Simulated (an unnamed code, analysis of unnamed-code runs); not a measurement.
## AlN (P6_3mc):C_N, thermodynamic levels from a 96-atom cell

Aim: at which Fermi levels does C_N in AlN (P6_3mc) change its charge? The model is a cell of 96 host atoms with 1 N taken out and 1 C put in.

Method: place-levels on LDA runs: charge-transition levels and formation energies with image-charge correction and potential alignment at the atomic sites, in the unnamed code.

## 1. Starting point

The cell holds 96 atoms: 48 Al, 47 N and 1 C. Cell: a = 10.700 Å, b = 10.700 Å, c = 9.887 Å, α = 90.0°, β = 90.0°, γ = 120.0°. It derives from AlN (space group P6_3mc). Nearest the centre at fractional (0.500, 0.667, 0.439): C82 at 0.00 Å, Al77 at 1.88 Å, Al30 at 1.88 Å, Al76 at 1.88 Å, Al73 at 1.89 Å, N80 at 3.05 Å, N33 at 3.05 Å, N92 at 3.05 Å.

The host's dielectric constants go in as inputs: (4.50, 4.50, 4.73) for the electrons alone, (8.21, 8.21, 9.77) with the ions, from a response run on this crystal (DFPT, PBEsol) at that run's own cell.

The cell's shortest repeat is 9.9 Å.

## 2. What was run first

A transition level is the Fermi level at which two charge states cost the same, so each charge needs its own total energy, at its own relaxed structure.

Each atom starts 0.05 Å or so off its site in a random direction: a symmetric start keeps its symmetry, and would miss off-centre moves and Jahn–Teller distortions. Forces are taken at the zone centre alone. The cell holds 1 electron more than the neutral one, with a uniform background that keeps it neutral on the whole.

One state's input; the others differ in charge, spin, start and seed, and in occupations where the table says so.

The input, qm1.relax_smeared/input.yaml:

```yaml
crystal:
  lattice:
    - [4.63315671, 2.67495427, 0.0]
    - [-4.63315671, 2.67495427, 0.0]
    - [0.0, 0.0, 4.94327145]
  atoms:
    - { symbol: Al, position: [0.0, 0.33333333, 0.49700755] }
    - { symbol: Al, position: [0.33333333, 0.0, 0.49700755] }
    - { symbol: Al, position: [0.66666667, 0.66666667, 0.49700755] }
    - { symbol: Al, position: [0.0, 0.66666667, 0.99700755] }
    - { symbol: Al, position: [0.33333333, 0.33333333, 0.99700755] }
    - { symbol: Al, position: [0.66666667, 0.0, 0.99700755] }
    - { symbol: "N", position: [0.0, 0.66666667, 0.37899245] }
    - { symbol: "N", position: [0.33333333, 0.33333333, 0.37899245] }
    - { symbol: "N", position: [0.66666667, 0.0, 0.37899245] }
    - { symbol: "N", position: [0.0, 0.33333333, 0.87899245] }
    - { symbol: "N", position: [0.33333333, 0.0, 0.87899245] }
    - { symbol: "N", position: [0.66666667, 0.66666667, 0.87899245] }
  supercell: [2, 2, 2]
  defects: [{ substitution: { at: 81, symbol: C } }]
total_charge: -1
basis:
  ecutwfc: 420
  xc_grid: 2
hamiltonian:
  xc: lda
kpoints:
  mp_grid: { grid: [1, 1, 1] }
scf:
  occupations: { method: fermi_dirac, width: 0.01 }
  max_iter: 60
output:
  forces: true
  charged_corrections: { epsilon: [4.5, 4.5, 4.73], static_epsilon: [8.21, 8.21, 9.77] }
relax:
  f_tol: 0.01
  max_steps: 80
  random_displacement: { amplitude: 0.05, seed: 8 }
checkpoint:
  write: "../qm1.relax_smeared.run"
  compress: false
  write_wavefunctions: true
  write_every: 100000
```

The run is started by

```
> dft run input.yaml --threads 4 --pin off --max-ram 7536MiB --backend cpu --events-out ev --progress --plain --runs-dir out
```

The run of this state that the levels use, under LDA:

The input, qm1.point/input.yaml:

```yaml
crystal:
  checkpoint: "../qm1.relax_smeared.run"
  host: checkpoint
total_charge: -1
basis:
  ecutwfc: 420
  xc_grid: 2
hamiltonian:
  xc: lda
kpoints:
  mp_grid: { grid: [1, 1, 1] }
scf:
  occupations: { method: fermi_dirac, width: 0.01 }
  max_iter: 60
output:
  forces: true
  eigenvalues: true
  charged_corrections:
    epsilon: [4.5, 4.5, 4.73]
    static_epsilon: [8.21, 8.21, 9.77]
    defect_position: [0.5, 0.666667, 0.4395]
  eigenstates: { localisation: true }
  populations: true
  band_densities: [{ bands: [v1, v1] }, { bands: [c1, c1] }]
  write_density: true
  write_potential: true
  volumetric_format: npy
  elf: true
checkpoint:
  write: "../qm1.point.run"
  compress: false
  write_wavefunctions: false
  write_every: 100000
```

Relaxations under LDA at the zone centre alone; times on 4 threads of AMD EPYC 9R45, shared host:

| charge | moment (μB) | occupations | outcome | steps | largest displacement against the far atoms (Å) | time |
| --- | --- | --- | --- | --- | --- | --- |
| 0 | 1 | fermi-dirac | converged | 10 | 0.08 | 41 s |
| −1 | 0 | fermi-dirac | converged | 5 | 0.08 | 9.8 s |

Single points under LDA at the zone centre alone; times on 4 threads of AMD EPYC 9R45, shared host:

| charge | moment (μB) | occupations | outcome | time |
| --- | --- | --- | --- | --- |
| 0 | 1 | fermi-dirac | converged | 13 s |
| −1 | 0 | fermi-dirac | converged | 3.7 s |

Distances (Å) from C82 to the nearest atoms after relaxation with LDA:

| charge | moment (μB) | 1. | 2. | 3. | 4. | 5. | 6. |
| --- | --- | --- | --- | --- | --- | --- | --- |
| −1 | 0 | Al 1.88 | Al 1.88 | Al 1.88 | Al 1.90 | Al 2.95 | N 3.07 |
| 0 | 1 | Al 1.91 | Al 1.91 | Al 1.91 | Al 2.00 | Al 2.93 | N 3.00 |

## 3. place-levels, LDA

A charged cell interacts with its images and the background, and its potential has another zero than the host's. place-levels removes the first by a point-charge model, screened by the static dielectric constant since the ions have relaxed around the charge, and the second by comparing potentials at atoms far from the defect.

The host is a run of the defect-free crystal in the same cutoffs, grids and k-points, so that basis and sampling errors cancel in part in the differences. Its band edges come from a run of the primitive cell that searches the zone for them. The host is run in a cell of 12 atoms on a matching mesh. Chemical potentials are energies per atom of N (N2 molecule) and C (diamond), run with the same functional and cutoff. Carbon is taken as diamond, which semilocal functionals can put about 0.1 eV an atom over graphite.

The input, levels.point.yaml:

```yaml
host:
  run: host.point.run
  levels_from: { run: edges.point.run }
states: [q0_M1.point.run, qm1.point.run]
geometry_from:
  q0_M1.point.run: q0_M1.relax_smeared.run
  qm1.point.run: qm1.relax_smeared.run
  host.point.run: host.relax.run
chemical_potentials:
  "N":
    energy: -373.57575
    dataset: "<sha256 of the dataset>"
  C:
    energy: -242.992617
    dataset: <sha256 of the dataset>
epsilon: [4.5, 4.5, 4.73]
static_epsilon: [8.21, 8.21, 9.77]
vertical:
  - { from: qm1.point.run, to: qm1.point_neutral.run }
```

The run is started by

```
> dft place-levels levels.point.yaml -- --threads 4 --pin off --max-ram 7536MiB
```

Numbers of over 12 decimals in the logs are rounded to 6 here.

What it wrote:

```text
[... repeated set-up lines and file paths are left out, and long positions are rounded to six places ...]
(0/-1) 0.917 eV above the valence edge, 3.498 eV under the conduction edge
formation energy of charge 0: +5.570 eV with the Fermi level at the valence edge
formation energy of charge -1: +6.487 eV with the Fermi level at the valence edge
vertical -1 to 0: no energy, since no alignment is typed
  the change from vertical[0].from (qm1.point.run) to vertical[0].to (qm1.point_neutral.run): by its potential at epsilon [4.5, 4.5, 4.73] it stands at 0.500 0.667 0.453, with an rms radius of about 3.2 Å (1.5 1.5 2.5 Å across the planes of the cell's [...]
  edges by lda of host.levels_from (edges.point.run), its mesh sampled to repeats of 29.66 Å (the valence edge -0.005 eV and the conduction edge -0.003 eV from those of the host's own run), gap 4.416 eV; the host is sampled to repeats of 9.89 Å
  the defect's cells are sampled to repeats of 9.89 Å, like sampling
  charge 0: +0.000 eV for its dipole among its images, +0.000 omitted
  charge -1: -42568.5430 eV with its correction of +0.235 eV, at epsilon [8.21, 8.21, 9.77], aligned at sites: +0.0029 eV, mean over 48 atomic sites at or beyond 4.94 Å from the defect at [0.5000, 0.6667, 0.4395], with +0.000000 for the charge's moments and [...]
  of states[0] (q0_M1.point.run): its only k-point is the zone centre, where a defect's energies can be off by tenths of an eV or more: see "From the zone centre to a mesh" in the quickstart; [...]
  of states[1] (qm1.point.run): it parts from the run at its places by a charge that spreads by about 2.5 Å along one vector (1.7 Å or more is wide), by its potential at epsilon [4.5, 4.5, 4.73], taken for that of held ions (one typed too small widens it), [...]
  of vertical[0].from (qm1.point.run): its only k-point is the zone centre, where a defect's energies can be off by tenths of an eV or more: see "From the zone centre to a mesh" in the quickstart; [...]
  vertical[0].to (qm1.point_neutral.run): levels filled in part (TS 0.004 eV): its energy is of no whole electron's
  of vertical[0].to (qm1.point_neutral.run): its only k-point is the zone centre, where a defect's energies can be off by tenths of an eV or more: see "From the zone centre to a mesh" in the quickstart
```

Elapsed: 0.15 s, on 4 threads of AMD EPYC 9R45, shared host.

Levels between the charges placed, in eV above the valence top:

|  | gap (eV) | (0/−1) |
| --- | --- | --- |
| LDA | 4.42 | 0.92 |

Corrections by state:

| charge | moment (μB) | image terms and alignment (eV) | band filling (eV) | ε used | over the lowest of its charge, as the program ranks them, band filling apart (eV) |
| --- | --- | --- | --- | --- | --- |
| 0 | 1.0 | 0.000 | - | - | 0.000 |
| −1 | 0.0 | 0.235 | - | principal values (8.21, 8.21, 9.77) | 0.000 |

The charged structures listed were also run neutral, and place-levels reads from each pair, by the potential or the spins, how wide the charge is by which they differ; that can be the carrier of either run.

| charge | rms radius (Å) | spread where it is widest against the cell (Å) | wide from (Å) | reading |
| --- | --- | --- | --- | --- |
| −1 | 3.2 | 2.49 | 1.71 | wide |

The neutral runs of these pairs need not share the spin of the lowest neutral state, and very wide values only mean spread over the cell.

From the program's caveats on the states, each cut to its opening words:

- charge 0 (1 μB), −1: its only k-point is the zone centre, where a defect's energies can be off by tenths of an eV or more
- charge 0 (1 μB): it set out from the moments of a save, which an earlier run chose
- charge −1: it parts from the run at its places by a charge that spreads by about 2.5 Å along one vector (1.7 Å or more is wide), by its potential at epsilon [4.5, 4.5, [...]

The host's formation energy from the elements is -1.699 eV per atom; it sets how far the chemical potentials can move.

Limit set by the element alone; other compounds of these elements are not counted. Chemical potentials from the elements' reference states: Al 0.00 eV, N -3.40 eV, C 0.00 eV. Formation energies (Al-rich), with the Fermi level at the valence top and at the conduction bottom (gap 4.42 eV):

| charge | at valence top (eV) | at conduction bottom (eV) | correction included (eV) |
| --- | --- | --- | --- |
| 0 | 2.17 | 2.17 | 0.00 |
| −1 | 3.09 | -1.33 | 0.23 |

Fermi level (eV), lowest formation energy (eV) and a bar from the least value:
```
     0.00       2.17 ##############################
     0.40       2.17 ##############################
     0.80       2.17 ##############################
     1.20       1.89 ############################
     1.60       1.48 ########################
     2.01       1.08 #####################
     2.41       0.68 #################
     2.81       0.28 ##############
     3.21      -0.12 ##########
     3.61      -0.52 #######
     4.01      -0.93 ###
     4.42      -1.33
```

Limit set by the element alone; other compounds of these elements are not counted. Chemical potentials from the elements' reference states: N 0.00 eV, Al -3.40 eV, C 0.00 eV. Formation energies (N-rich), with the Fermi level at the valence top and at the conduction bottom (gap 4.42 eV):

| charge | at valence top (eV) | at conduction bottom (eV) | correction included (eV) |
| --- | --- | --- | --- |
| 0 | 5.57 | 5.57 | 0.00 |
| −1 | 6.49 | 2.07 | 0.23 |

(Fermi level (eV), lowest formation energy (eV)): (0.00, 5.57), (0.40, 5.57), (0.80, 5.57), (1.20, 5.28), (1.60, 4.88), (2.01, 4.48), (2.41, 4.08), (2.81, 3.68), (3.21, 3.27), (3.61, 2.87), (4.01, 2.47), (4.42, 2.07)

## 4. Results

| Quantity | Value |
| --- | --- |
| gap of the host | 4.42 eV (LDA) |
| level (0/minus 1) | 0.92 eV above the valence top |
| lowest of the charges placed, just above the valence top (0.02 eV) | 0 |
| lowest of the charges placed, just below the conduction bottom (0.02 eV) | −1 |
| lowest formation energy at mid-gap of the charges run, Al-rich | 0.88 eV |
| lowest formation energy at mid-gap of the charges run, N-rich | 4.28 eV |

**Reading.** Of the charges placed (−1 and 0), the lowest changes at 0.92 eV (0/−1) above the valence top, in a gap of 4.42 eV. Charges above 0 and below −1 were not placed, so these runs say nothing of levels that involve them. States placed: 0 at 1 μB; −1 at 0 μB. Other spin states or structures, where not listed, weren't placed. C is taken at its element; compounds, which aren't counted here, bound the chemical potentials and would shift these formation energies. Limits: sampling at the zone centre alone can move energies of charged and open-shell states by tenths of an eV or more in cells of this size; LDA makes the gap too small and tends to spread out bound carriers; where a gas molecule sets a chemical potential or the host's formation energy, its binding is uncorrected.

[Logs are printed without paths, hosts, clocks, repeated set-up lines and the standing remarks that a program may print on its own settings, such as how far it seeks lower states.]

[Hosts, paths, dates, database ids (printed as entryN), source tags and the programs' standing remarks are cut or masked in the printed files.]

[Where a table of states has a column of steps, it counts the stored structures, which are thinned; the runs took as many ionic steps or more.]

[A defect's name tells the site on which it was built; relaxed atoms can leave that site.]

[For some hosts the program warned that the k-mesh of the response run may be too coarse for force constants and the static dielectric constant; such warnings are not shown here.]
